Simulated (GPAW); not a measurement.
# Bands by layer and vacuum level of monolayer CaHI

How far below the vacuum do the levels of monolayer CaHI lie, and where along the normal do they sit? Spin–orbit coupling is left out of the bands unless a step names it.

Main program and level: GPAW 26.7.0; DFT, PBEsol, PAW datasets of GPAW, plane waves, scalar-relativistic, in the first sound run; inputs show where later runs differ.

### Step 1. Starting point

The structure is tetragonal, space group P4/nmm (No. 129). The conventional cell has a = 4.071 Å, b = 4.071 Å, c = 8.941 Å, α = 90.00°, β = 90.00°, γ = 90.00°. I has 4 Ca at 3.23 Å nearest. Nearest to Ca lie 4 H at 2.49 Å and 4 I at 3.23 Å. H has 4 Ca at 2.49 Å nearest. Farther neighbours and most contacts between anions are not listed.

Coordinates:

```cif
data_structure
_symmetry_space_group_name_H-M 'P4/nmm:1'
_symmetry_Int_Tables_number 129
_cell_length_a 4.0710
_cell_length_b 4.0710
_cell_length_c 8.9410
_cell_angle_alpha 90.000
_cell_angle_beta 90.000
_cell_angle_gamma 90.000
_cell_volume 148.18
loop_
_atom_site_label
_atom_site_type_symbol
_atom_site_symmetry_multiplicity
_atom_site_Wyckoff_symbol
_atom_site_fract_x
_atom_site_fract_y
_atom_site_fract_z
_atom_site_occupancy
I1 I 2 c 0.50000 0.00000 0.32500 1
Ca1 Ca 2 c 0.50000 0.00000 0.84000 1
H1 H 2 a 0.50000 0.50000 0.00000 1
```

### Step 2. The crystal that the slab is cut from

The crystal itself, as given and without relaxation, is the reference for what the surface changes.

Input file run.py:

```python
import json
import numpy as np
from ase import Atoms
from ase.parallel import paropen
from gpaw import GPAW, PW, FermiDirac, Mixer, MixerDif, setup_paths

setup_paths.insert(0, '.')
atoms = Atoms(['I', 'I', 'Ca', 'Ca', 'H', 'H'],
              cell=[[4.071, 0.0, 0.0], [0.0, 4.071, 0.0], [0.0, 0.0, 8.941]],
              scaled_positions=[[0.5, 0.0, 0.325], [0.0, 0.5, 0.675], [0.5, 0.0, 0.84], [0.0, 0.5, 0.16], [0.5, 0.5, 0.0], [0.0, 0.0, 0.0]],
              pbc=(True, True, True))
params = dict(mode=PW(500),
              xc='PBEsol',
              kpts={'size': (6, 6, 4), 'gamma': True},
              occupations=FermiDirac(0.02),
              nbands=-4,
              maxiter=200,
              txt='gs.txt')
atoms.calc = calc = GPAW(**params)
atoms.get_potential_energy()
ef = calc.get_fermi_level()
nk, ns = len(calc.get_ibz_k_points()), calc.get_number_of_spins()
out = dict(free=atoms.get_potential_energy(force_consistent=True), ef=ef, nel=calc.get_number_of_electrons(), cell=atoms.cell[:], frac=atoms.get_scaled_positions(wrap=False),
           eig=[[calc.get_eigenvalues(k, s) for k in range(nk)] for s in range(ns)], forces=atoms.get_forces(apply_constraint=False))
with paropen('out.json', 'w') as f:
    json.dump(out, f, default=lambda a: a.tolist())
```

Launch:

```sh
$ gpaw-setup -f PBEsol I > setup.log
$ gpaw-setup -f PBEsol Ca > setup.log
$ gpaw-setup -f PBEsol H > setup.log
$ OMP_NUM_THREADS=1 mpirun -n 4 gpaw python run.py > run.log
```

Numbers of over 12 decimals in the logs are rounded to 6 here.

The program printed:

```text
__  _  _
 | _ |_)|_||  |
 |__||  | ||/\| - 26.7.0

units:  Angstrom and eV
cores:  4
OpenMP: True

Versions:

Paths:

Git-hashes:

OMP_NUM_THREADS: 1

Environment variables:
  GPAW_CPUPY:          False
  GPAW_DEBUG:          False
  GPAW_MPI_BACKEND:    cgpaw
  GPAW_MPI_OPTIONS:    None
  GPAW_NO_C_EXTENSION: False
  GPAW_NO_GPU_MPI:     False
  GPAW_TRACE:          False
  GPAW_USE_GPUS:       False

Input parameters:
  mode=PW(ecut=500.0),
  kpts=MonkhorstPack(size=(6, 6, 4), gamma=True),
  maxiter=200,
  nbands=-4,
  occupations=Occupations(name='fermi-dirac', width=0.02, fixmagmom=False),
  xc=XC(name='PBEsol')

Diagonalizing LCAO Hamiltonian
Converting LCAO to pw mode
    .---------.
   /|         |
  / |         |
 *  |         |
 |  |         |
 | I| Ca      |
 |  |         |
 |  |         |
 |  |         |
 |  |         |
 |  | I       |
 | Ca---------.
 | /    H    /
 |/         /
 H---------*

Atoms  # Å, Bohr magnetons
|   | symbol |        x |        y |        z |    initial magnetic moments |
|---|--------|----------|----------|----------|-----------------------------|
| 0 |      I | 2.035500 | 0.000000 | 2.905825 | ( 0.0000,  0.0000,  0.0000) |
| 1 |      I | 0.000000 | 2.035500 | 6.035175 | ( 0.0000,  0.0000,  0.0000) |
| 2 |     Ca | 2.035500 | 0.000000 | 7.510440 | ( 0.0000,  0.0000,  0.0000) |
| 3 |     Ca | 0.000000 | 2.035500 | 1.430560 | ( 0.0000,  0.0000,  0.0000) |
| 4 |      H | 2.035500 | 2.035500 | 0.000000 | ( 0.0000,  0.0000,  0.0000) |
| 5 |      H | 0.000000 | 0.000000 | 0.000000 | ( 0.0000,  0.0000,  0.0000) |

Unit cell  # Å
| periodic |        x |        y |        z |  lengths |    angles |
|----------|----------|----------|----------|----------|-----------|
|      yes | 4.071000 | 0.000000 | 0.000000 | 4.071000 | 90.000000 |
|      yes | 0.000000 | 4.071000 | 0.000000 | 4.071000 | 90.000000 |
|      yes | 0.000000 | 0.000000 | 8.941000 | 8.941000 | 90.000000 |

Number of symmetries: 8
Symmetry operations  # r_c * U_cc + t_c -> r_c
|   | kind |            matrix            |
|---|------|------------------------------|
| 0 |  E   |  1, 0, 0,  0, 1, 0,  0, 0, 1 |
| 1 |  σ   |  1, 0, 0,  0,-1, 0,  0, 0, 1 |
| 2 |  C2  |  0, 1, 0,  1, 0, 0,  0, 0,-1 |
| 3 |  S4  |  0, 1, 0, -1, 0, 0,  0, 0,-1 |
| 4 |  S4  |  0,-1, 0,  1, 0, 0,  0, 0,-1 |
| 5 |  C2  |  0,-1, 0, -1, 0, 0,  0, 0,-1 |
| 6 |  σ   | -1, 0, 0,  0, 1, 0,  0, 0, 1 |
| 7 |  C2  | -1, 0, 0,  0,-1, 0,  0, 0, 1 |

BZ-sampling:
  Number of BZ points: 144
  Number of IBZ points: 30

  Monkhorst-Pack size: [6, 6, 4]
  Monkhorst-Pack shift: [0.083333, 0.083333, 0.125]

K-points  # in reciprocal-cell coordinates
|     |                                coordinates |     weight |
|-----|--------------------------------------------|------------|
|   0 | (  0.00000000,   0.00000000,   0.00000000) | 0.00694444 |
|   1 | (  0.00000000,   0.00000000,   0.25000000) | 0.01388889 |
|   2 | (  0.00000000,   0.00000000,   0.50000000) | 0.00694444 |
|   3 | (  0.16666667,   0.00000000,   0.00000000) | 0.02777778 |
|   4 | (  0.16666667,   0.00000000,   0.25000000) | 0.05555556 |
|   5 | (  0.16666667,   0.00000000,   0.50000000) | 0.02777778 |
|   6 | (  0.16666667,   0.16666667,   0.00000000) | 0.02777778 |
|   7 | (  0.16666667,   0.16666667,   0.25000000) | 0.05555556 |
|   8 | (  0.16666667,   0.16666667,   0.50000000) | 0.02777778 |
|   9 | (  0.33333333,   0.00000000,   0.00000000) | 0.02777778 |
| ... |                                            |            |
|  29 | (  0.50000000,   0.50000000,   0.50000000) | 0.00694444 |

Plane wave coefficients: 3809
Cutoff: 500.0 eV

Spin-components: 1 (collinear spins)
Bands:           22
Projectors:      26
Spin-degeneracy: 2
Datatype:        complex128

  Storage: CPU
  Wave functions: 40_223_040 bytes (10_055_760 per core)
  Projectors: 51_192_960 bytes (12_798_240 per core)

Parallelization:
  kpt:    4
  domain: 1
  band:   1

Density:
  Valence electrons: 36.0
  Components: 1
  Grid points: [21 21 48]
  Charge: 0.0  # |e|

Potential:
  Grid points: [21 21 48]

species:
  I:
    name:    Iodine
    Z:       53.0
    valence: 7
    core:    46
    charge:  0.0  # [|e|]
    compensation charges:
      type: gauss
      rc: 0.37  # [Å]
      lmax: 2
    cutoffs:
      filter: 2.06  # [Å]
      core: 2.90  # [Å]
    projectors
    | kind |    occ | energy [eV] | rcut [Å] |
    |------|--------|-------------|----------|
    |   5s |  2.000 |     -17.423 |    1.164 |
    |   5p |  5.000 |      -7.100 |    1.164 |
    |    s |        |       9.788 |    1.164 |
    |    p |        |      20.112 |    1.164 |
    |    d |        |       0.000 |    1.164 |

    Using partial waves for I as LCAO basis

  Ca:
    name:    Calcium
    Z:       20.0
    valence: 10
    core:    10
    charge:  0.0  # [|e|]
    compensation charges:
      type: gauss
      rc: 0.37  # [Å]
      lmax: 2
    cutoffs:
      filter: 2.10  # [Å]
      core: 1.17  # [Å]
    projectors
    | kind |    occ | energy [eV] | rcut [Å] |
    |------|--------|-------------|----------|
    |   3s |  2.000 |     -46.952 |    1.175 |
    |   4s |  2.000 |      -3.764 |    1.175 |
    |   3p |  6.000 |     -27.950 |    1.154 |
    |    p |        |      -0.738 |    1.154 |
    |    d |        |       0.000 |    0.937 |

    Using partial waves for Ca as LCAO basis

  H:
    name:    Hydrogen
    Z:       1.0
    valence: 1
    core:    0
    charge:  0.0  # [|e|]
    compensation charges:
      type: gauss
      rc: 0.15  # [Å]
      lmax: 2
    cutoffs:
      filter: 0.85  # [Å]
      core: 0.53  # [Å]
    projectors
    | kind |    occ | energy [eV] | rcut [Å] |
    |------|--------|-------------|----------|
    |   1s |  1.000 |      -6.334 |    0.476 |
    |    s |        |      20.878 |    0.476 |
    |    p |        |       0.000 |    0.476 |

    Using partial waves for H as LCAO basis

Reference energy: -423919.594551  # eV

eigensolver:
  PPCG
  Converge bands: occupied
  niter=2

density mixing:
  MSR1-Mixer
  Pratt-step length: 0.05
  Maximum mixing coefficient: 0.75
  Old densities: 10
  SVD Regularization: 0.005
  Good broyden scale: 1.0
  Trust region scale: 1.0
  Backstep threshold: 4.0
  History deletion threshold: 6.0
  Fourier metric: weight=20.0, sigma=0.015

occupation numbers:
  Fermi-Dirac:
    width: 0.0200  # eV

poisson solver:
  ecut: 4000.0  # eV

xc functional:
  name: PBEsol with 2 nearest neighbor stencil

Initialization done in: 2.190 s

convergence criteria:
- Maximum [total energy] change in last 3 cyles: 0.0005 eV / valence electron
- Maximum integral of absolute [dens]ity change: 0.0001 electrons / valence electron
- Maximum integral of absolute [eigenst]ate change: 4e-08 eV^2 / valence electron
maximum number of iterations: 200

SCF iterations
|iter     |     time |      energy | eigst |  dens |
|---------|----------|-------------|-------|-------|
|iter:   1|       0s |  -22.206681 | +0.08 |       |
|iter:   2|       1s |  -22.175146 | -1.06 | -1.18 |
|iter:   3|       3s |  -21.397690 | -1.38 | -1.24 |
|iter:   4|       4s |  -21.332386 | -2.27 | -1.54 |
|iter:   5|       5s |  -21.316590 | -2.91 | -1.81 |
|iter:   6|       6s |  -21.317408c| -3.77 | -2.28 |
|iter:   7|       7s |  -21.317421c| -4.61 | -2.72 |
|iter:   8|       8s |  -21.317425c| -5.85 | -3.37 |
|iter:   9|       9s |  -21.317425c| -7.08 | -3.95 |
|iter:  10|      10s |  -21.317425c| -7.55c| -4.63c|

Converged in 10 steps
SCF loop duration: 10.754 s (1.075 s/step)
Energy contributions relative to reference atoms: (reference = -423919.594551)

Energy contributions:
  Kinetic:          15.539232
  Coulomb:         -13.722784
  Zero:             -1.159216
  External:          0.000000
  Xc:              -21.974657
  Entropy:           0.000000
  Spinorbit:         0.000000
  ----------------------------
  Free energy:     -21.317425
  Extrapolated:    -21.317425

dipole moment: (-35.466075, -35.466075, -8.802403)  # |e|*Ang

Fermi level: 4.722
Eigenvalues  # (at kpt = [0.000, 0.000, 0.000])
| band index |      eig [eV] | occ [0-2] |
|------------|---------------|-----------|
|          0 |       -36.846 |     2.000 |
|        ... |               |           |
|         10 |        -1.055 |     2.000 |
|         11 |         1.283 |     2.000 |
|         12 |         1.464 |     2.000 |
|         13 |         1.754 |     2.000 |
|         14 |         1.754 |     2.000 |
|         15 |         2.109 |     2.000 |
|         16 |         2.109 |     2.000 |
|         17 |         2.615 |     2.000 |
|         18 |         5.958 |     0.000 |
|         19 |         6.531 |     0.000 |
|         20 |         7.427 |     0.000 |
|         21 |         7.762 |     0.000 |

Gap: 3.231 eV
Transition (v -> c):
  (s=0, k=2, n=17, [0.00, 0.00, 0.50]) -> (s=0, k=27, n=18, [0.50, 0.50, 0.00])
Direct/indirect transitions are different
Direct gap: 3.300 eV
Transition at: (s=0, k=1, n=17, [0.00, 0.00, 0.25])

Forces  # eV/Ang
|       x |       y |        z |
|---------|---------|----------|
| 0.00000 | 0.00000 | -0.02559 |  # I    0
| 0.00000 | 0.00000 |  0.02559 |  # I    1
| 0.00000 | 0.00000 |  0.85484 |  # Ca   2
| 0.00000 | 0.00000 | -0.85484 |  # Ca   3
| 0.00000 | 0.00000 |  0.00000 |  # H    4
| 0.00000 | 0.00000 |  0.00000 |  # H    5

Force computation time: 0.148  # s
```

Run time: 15 s. Hardware: 4 MPI ranks of Intel Xeon 6975P-C (Granite Rapids), shared host; 60 s of CPU time.

This step gave:

* free energy: -21.32 eV
* Fermi energy: 4.722 eV
* gap on the k-mesh: 3.231 eV

At this level the gap is 3.23 eV on the k-mesh of the self-consistent run, which can miss the band edges.

[end of part 1 of 5]

[Logs are printed without paths, hosts, clocks, repeated set-up lines and the standing remarks that a program may print on its own settings, such as how far it seeks lower states.]

[Hosts, paths, dates, database ids (printed as entryN), source tags and the programs' standing remarks are cut or masked in the printed files.]

[Maps of the electrostatic potential energy from the unnamed code leave out the sawtooth potential of an applied field or a dipole correction, so their vacuum need not be flat; work functions include it.]
